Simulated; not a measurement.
# What other settings do to the phonons of YbC2 (I4/mmm), part 2 of 2

Which inputs matter for the phonons of YbC2 (I4/mmm), and which break the run?

DFT PBEsol, scalar-relativistic, plane waves, PAW.

So far, highest frequency on the path or at a solved wavevector (cm⁻¹): step 3 (phonons on a q mesh) 1705.

### 5. Test: shifted k mesh

The change under test: shifted k mesh. A shifted mesh samples other points and can lower the symmetry. Against the base run the input also has a 2×2×2 q mesh.

input.yaml reads:

```yaml
crystal:
  lattice:
    - [-1.8041165985, 1.8041165985, 3.0536967052]
    - [1.8041165985, -1.8041165985, 3.0536967052]
    - [1.8041165985, 1.8041165985, -3.0536967052]
  atoms:
    - { symbol: Yb, position: [0.0, 0.0, 0.0] }
    - { symbol: C, position: [0.6050897789, 0.6050897789, 0.0] }
    - { symbol: C, position: [0.3949102211, 0.3949102211, 0.0] }
kpoints:
  mp_grid: { grid: [16, 16, 16], shift: [0.5, 0.5, 0.5] }
hamiltonian:
  xc: pbesol
scf:
  occupations: { method: methfessel_paxton, width: 0.2 }
output:
  eigenvalues: true
phonons:
  method: dfpt
  qmesh: [2, 2, 2]
  temperatures: { t_max: 1000, t_step: 50 }
  qpath:
    path:
      - [[0.0, 0.0, 0.0], [0.0, 0.0, 0.5], [0.25, 0.25, 0.25], [0.0, 0.5, 0.0], [0.0, 0.0, 0.0], [0.5, 0.5, -0.5], [0.33726044, 0.66273956, -0.33726044]]
      - [[-0.33726044, 0.33726044, 0.33726044], [0.0, 0.0, 0.0]]
      - [[0.0, 0.0, 0.5], [-0.17452089, 0.17452089, 0.5]]
      - [[0.5, 0.5, -0.17452089], [0.5, 0.5, -0.5]]
    npoints: 10
```

Command:

```
$ dft run input.yaml --threads 8 --pin off --max-ram 14336MiB --backend cpu --events-out ev --progress --plain --runs-dir out
```

Numbers of over 12 decimals in the logs are rounded to 6 here.

What it wrote:

```text
[...]
Crystal: 3 atoms, lattice volume = 39.757 Å³
Basis set: ecut = 420 eV, 767 PW (Γ), exchange–correlation on 54×54×54 points (8 copies of the dense FFT grid, shifted against one another)
Bands: 20, of which v1, the nominal top of the filled ones, is band 16 counted from 1 (15 counted from 0)
Symmetry: 16 space group operations
k-points: 344 of 4096
[...]
SCF iter   1: F=—  HF=-14174.850392 eV  |F-HF|=—  |Δ(HF+E_count)|=         —  Δρ=3.71e-1  dr2=5.97e1  ethr=3.10e-3  ⟨swp⟩=4.9  Hψ=32962  notcnv=0
[...]
SCF iter  18: F=-14170.114503 eV  HF=-14170.114503 eV  |F-HF|=0.00e0  |Δ(HF+E_count)|=  3.64e-12  S|Δr|=    0.00e0  Δρ=6.41e-8  dr2=1.33e-12  ethr=1.00e-12  ⟨swp⟩=6.8  Hψ=38011  notcnv=0
SCF 1 converged in 18 iterations: F = -14170.114503 eV  dr2 = 1.33e-12
[...]
k-points: 349 of 4096
[...]
SCF iter   8: F=-14170.114513 eV  HF=-14170.114513 eV  |F-HF|=7.28e-12  |Δ(HF+E_count)|=  5.46e-12  S|Δr|=    0.00e0  Δρ=5.61e-8  dr2=1.10e-12  ethr=1.00e-12  ⟨swp⟩=3.1  Hψ=19707  notcnv=0
SCF 2 converged in 8 iterations: F = -14170.114513 eV  dr2 = 1.10e-12
[...]
SCF converged after 18 iterations
[...]
Free energy (F): -14170.114503 eV
[...]
Internal energy: -14170.194107 eV  (E = F + TS)
E sigma→0 (E₀):  -14170.134404 eV
Entropy (-TS):   0.079604 eV (26.535 meV/atom)
Fermi energy:    12.412728 eV
[...]
--- Band table (eV; the first three rows and the last of 344) ---
  k-point 0: bands = [... 12 lower, 12.2143, 12.3742, 12.4553, 12.4663, 13.0979, 13.5115, 14.8899, 16.7516]
  k-point 1: bands = [... 12 lower, 12.2063, 12.3279, 12.3555, 12.3840, 12.8100, 14.2214, 15.5607, 17.1343]
  k-point 2: bands = [... 12 lower, 12.1953, 12.2827, 12.3151, 12.3233, 12.5268, 15.1747, 16.5063, 17.5057]
  k-point 343: bands = [... 12 lower, 12.1617, 12.2102, 12.3630, 12.4125, 13.2976, 17.1079, 17.7434, 17.7994]
[...]
ASR residual: 3.843e-5 → 0.000e0 eV/Å²; symmetrization residual: 2.285e-7 eV/Å²
  ASR residual per site (eV/Å²): 3.84e-5 1.46e-5 1.46e-5
  Γ frequencies (cm⁻¹): 0.00 0.00 0.00 276.79 276.79 362.64 425.10 425.10 1704.70
--- Phonons (arbitrary-q DFPT): 4 irreducible q on the 2×2×2 mesh ---
[...]
interpolated dispersion: 94 rows × 9 modes
[...]
zero-point energy: 0.228955 eV/cell   skipped modes (ω ≤ 0): 34, of them read as no rigid motion or as one in doubt: 31 (1.104e-2 modes/cell left out, lowest -20.99 cm⁻¹)   left out of the sums: 1.26e-3 of the cell's modes: C_V's classical limit lies that fraction below 3 k_B per atom; for a crystal, a wire or a layer, F and S can be off by more, and a phonons.interpolated_qmesh denser along its periods is the remedy for the sampling
```

The job ended after 2.2 min (8 threads of Intel Xeon Platinum 8375C at 2.90GHz (Ice Lake), shared host; peak memory 2.6 GiB).

Numbers from this step:

- sum-rule residual before enforcement: 3.84e-5 eV/Å²
- lowest frequency on the path: -21.13 cm⁻¹
- lowest mode on the q mesh (acoustic modes at Γ apart): 60.79 cm⁻¹

Frequencies (cm⁻¹) solved at each irreducible wavevector; negative means imaginary. Frequencies by wavevector, by row:

| q in reciprocal lattice units | star | mode 1 | mode 2 | mode 3 | mode 4 | mode 5 | mode 6 | mode 7 | mode 8 | mode 9 |
| --- | --- | --- | --- | --- | --- | --- | --- | --- | --- | --- |
| 0 0 0 | 1 | 0 | 0 | 0 | 276.8 | 276.8 | 362.6 | 425.1 | 425.1 | 1705 |
| 0 0 -0.5 | 2 | 60.8 | 98.8 | 110.6 | 283.1 | 298.1 | 358 | 358.8 | 420.3 | 1685 |
| 0 -0.5 0 | 4 | 87.1 | 119.3 | 126.4 | 317.8 | 348.1 | 359.4 | 372.7 | 374.7 | 1682 |
| -0.5 -0.5 -0.5 | 1 | 68.2 | 68.2 | 91.2 | 271.1 | 271.1 | 315.7 | 315.7 | 349.4 | 1701 |

Patterns of degenerate modes are one choice out of their space. Modes at Γ, with each element's share of the kinetic energy:

| mode | frequency (cm⁻¹) | symmetry | Yb % | C % |
| --- | --- | --- | --- | --- |
| 1 | 0.0 | acoustic | 88 | 12 |
| 2 | 0.0 | acoustic | 88 | 12 |
| 3 | 0.0 | acoustic | 88 | 12 |
| 4 | 276.8 | Eu | 12 | 88 |
| 5 | 276.8 | Eu | 12 | 88 |
| 6 | 362.6 | A2u | 12 | 88 |
| 7 | 425.1 | Eg | 0 | 100 |
| 8 | 425.1 | Eg | 0 | 100 |
| 9 | 1704.7 | A1g | 0 | 100 |

With shifted k mesh the modes at Γ move by less than 0.1 cm⁻¹.

### 6. Test: Fermi-Dirac smearing 0.25 eV

The change under test: Fermi-Dirac smearing 0.25 eV. Smearing changes how the states near the Fermi level or the gap screen a displacement. Against the base run the input also has a 2×2×2 q mesh.

Edit input.yaml of step 5 so:

```diff
@@ -10,3 +10,3 @@
 kpoints:
-  mp_grid: { grid: [16, 16, 16], shift: [0.5, 0.5, 0.5] }
+  mp_grid: { grid: [16, 16, 16] }
 hamiltonian:
@@ -14,3 +14,3 @@
 scf:
-  occupations: { method: methfessel_paxton, width: 0.2 }
+  occupations: { method: fermi_dirac, width: 0.25 }
 output:
```

What it wrote:

```text
[...]
band count auto-derived: 21 (N_el = 32.0; filled up to band 16; 20 by the electrons, moments and atoms)
[...]
Crystal: 3 atoms, lattice volume = 39.757 Å³
Basis set: ecut = 420 eV, 767 PW (Γ), exchange–correlation on 54×54×54 points (8 copies of the dense FFT grid, shifted against one another)
Bands: 21, of which v1, the nominal top of the filled ones, is band 16 counted from 1 (15 counted from 0)
Symmetry: 16 space group operations
k-points: 349 of 4096
[...]
SCF iter   1: F=—  HF=-14170.470751 eV  |F-HF|=—  |Δ(HF+E_count)|=         —  Δρ=2.13e-2  dr2=1.53e-1  ethr=1.77e-3  ⟨swp⟩=5.0  Hψ=32984  notcnv=0
[...]
SCF iter  11: F=-14170.450205 eV  HF=-14170.450205 eV  |F-HF|=0.00e0  |Δ(HF+E_count)|=  1.09e-11  Δρ=1.34e-7  dr2=6.58e-12  ethr=1.00e-12  ⟨swp⟩=6.0  Hψ=46700  notcnv=0
SCF 1 converged in 11 iterations: F = -14170.450205 eV  dr2 = 6.58e-12
[...]
SCF iter   8: F=-14170.450205 eV  HF=-14170.450205 eV  |F-HF|=0.00e0  |Δ(HF+E_count)|=  1.82e-12  Δρ=5.12e-9  dr2=9.24e-15  ethr=1.00e-12  ⟨swp⟩=1.7  Hψ=16987  notcnv=0
SCF 2 converged in 8 iterations: F = -14170.450205 eV  dr2 = 9.24e-15
[...]
SCF converged after 11 iterations
Free energy (F): -14170.450205 eV
[...]
Internal energy: -14169.951986 eV  (E = F + TS)
E sigma→0 (E₀):  -14170.201096 eV
Entropy (-TS):   -0.498219 eV (-166.073 meV/atom)
Fermi energy:    12.765541 eV
[...]
--- Band table (eV; the first three rows and the last of 349) ---
  k-point 0: bands = [... 12 lower, 11.8749, 12.1452, 12.2183, 12.2183, 13.1676, 13.1676, 14.5965, 16.4583, ... 1 higher]
  k-point 1: bands = [... 12 lower, 11.8713, 12.0909, 12.1426, 12.1731, 13.0390, 13.4620, 14.8473, 16.6961, ... 1 higher]
  k-point 2: bands = [... 12 lower, 11.8619, 12.0215, 12.0310, 12.0904, 12.7131, 14.1828, 15.5143, 17.0732, ... 1 higher]
  k-point 348: bands = [... 12 lower, 11.8153, 11.8374, 12.0797, 12.0797, 13.0715, 16.9326, 17.8264, 17.8264, ... 1 higher]
[...]
ASR residual: 3.843e-4 → 0.000e0 eV/Å²; symmetrization residual: 3.032e-7 eV/Å²
  ASR residual per site (eV/Å²): 3.84e-4 3.71e-4 3.71e-4
  Γ frequencies (cm⁻¹): 0.00 0.00 0.00 279.63 279.63 364.94 436.84 436.84 1709.87
--- Phonons (arbitrary-q DFPT): 4 irreducible q on the 2×2×2 mesh ---
[...]
interpolated dispersion: 94 rows × 9 modes
[...]
```

The job ended after 2.3 min (8 threads; peak memory 2.7 GiB; 16 min of CPU time).

This step gave:

- sum-rule residual before enforcement: 3.84e-4 eV/Å²
- lowest frequency on the path: -37.15 cm⁻¹
- highest frequency on the path or at a solved wavevector: 1710 cm⁻¹
- highest optical mode at the zone centre (no LO-TO term): 1710 cm⁻¹
- lowest optical zone-centre mode: 279.6 cm⁻¹
- lowest mode on the q mesh (acoustic modes at Γ apart): 59.68 cm⁻¹

Frequencies (cm⁻¹) solved at each irreducible wavevector; negative means imaginary. Frequencies by wavevector, by row:

| q in reciprocal lattice units | star | mode 1 | mode 2 | mode 3 | mode 4 | mode 5 | mode 6 | mode 7 | mode 8 | mode 9 |
| --- | --- | --- | --- | --- | --- | --- | --- | --- | --- | --- |
| 0 0 0 | 1 | 0 | 0 | 0 | 279.6 | 279.6 | 364.9 | 436.8 | 436.8 | 1710 |
| 0 0 -0.5 | 2 | 59.7 | 100 | 111.7 | 300.5 | 305.6 | 361.4 | 364.3 | 428 | 1687 |
| 0 -0.5 0 | 4 | 85.9 | 118.7 | 126.1 | 320.6 | 352.3 | 378.4 | 379.6 | 388.6 | 1678 |
| -0.5 -0.5 -0.5 | 1 | 70.5 | 70.5 | 88.1 | 280.2 | 280.2 | 321.3 | 321.3 | 355.8 | 1699 |

Patterns of degenerate modes are one choice out of their space. The modes at Γ (shares of kinetic energy by element, %):

| mode | frequency (cm⁻¹) | symmetry | Yb % | C % |
| --- | --- | --- | --- | --- |
| 1 | 0.0 | acoustic | 88 | 12 |
| 2 | 0.0 | acoustic | 88 | 12 |
| 3 | 0.0 | acoustic | 88 | 12 |
| 4 | 279.6 | Eu | 12 | 88 |
| 5 | 279.6 | Eu | 12 | 88 |
| 6 | 364.9 | A2u | 12 | 88 |
| 7 | 436.8 | Eg | 0 | 100 |
| 8 | 436.8 | Eg | 0 | 100 |
| 9 | 1709.9 | A1g | 0 | 100 |

With Fermi-Dirac smearing 0.25 eV the modes at Γ move by up to 11.8 cm⁻¹.

### 7. Summary of results

```yaml
highest_optical_mode_at_the_zone_centre_no_lo_to_term_base: 1705 cm⁻¹
lowest_optical_zone_centre_mode_base: 277 cm⁻¹
highest_optical_mode_at_the_zone_centre_no_lo_to_term_shifted_k_mesh: 1705 cm⁻¹
lowest_optical_zone_centre_mode_shifted_k_mesh: 277 cm⁻¹
highest_optical_mode_at_the_zone_centre_no_lo_to_term_fermi_dirac_smearing_0p25_ev: 1710 cm⁻¹
lowest_optical_zone_centre_mode_fermi_dirac_smearing_0p25_ev: 280 cm⁻¹
```

In words: Of the tests that ran, the largest move (11.8 cm⁻¹) comes with Fermi-Dirac smearing 0.25 eV. With Raman by displacements the run was refused at the start: Raman tensors asked of finite displacements. With shifted k mesh the modes at Γ move by less than 0.1 cm⁻¹. With Fermi-Dirac smearing 0.25 eV the modes at Γ move by up to 11.8 cm⁻¹. With no gap, or one that is small against the smearing, the frequencies hang on the k mesh and the smearing, most of all near Kohn anomalies. The phonon runs are without spin polarisation, although Yb often carries a moment. The 4f shell is treated without a U, so valence and screening may be off. Spin-orbit coupling is left out, which can matter for the heavy elements here. A phonon run warned that its eigensolver left some bands unconverged in a pass. These are harmonic frequencies at zero temperature: anharmonic shifts, linewidths and thermal expansion are left out.

[Logs are printed without paths, hosts, clocks, repeated set-up lines and the standing remarks that a program may print on its own settings, such as how far it seeks lower states.]

[Hosts, paths, dates, database ids (printed as entryN), source tags and the programs' standing remarks are cut or masked in the printed files.]
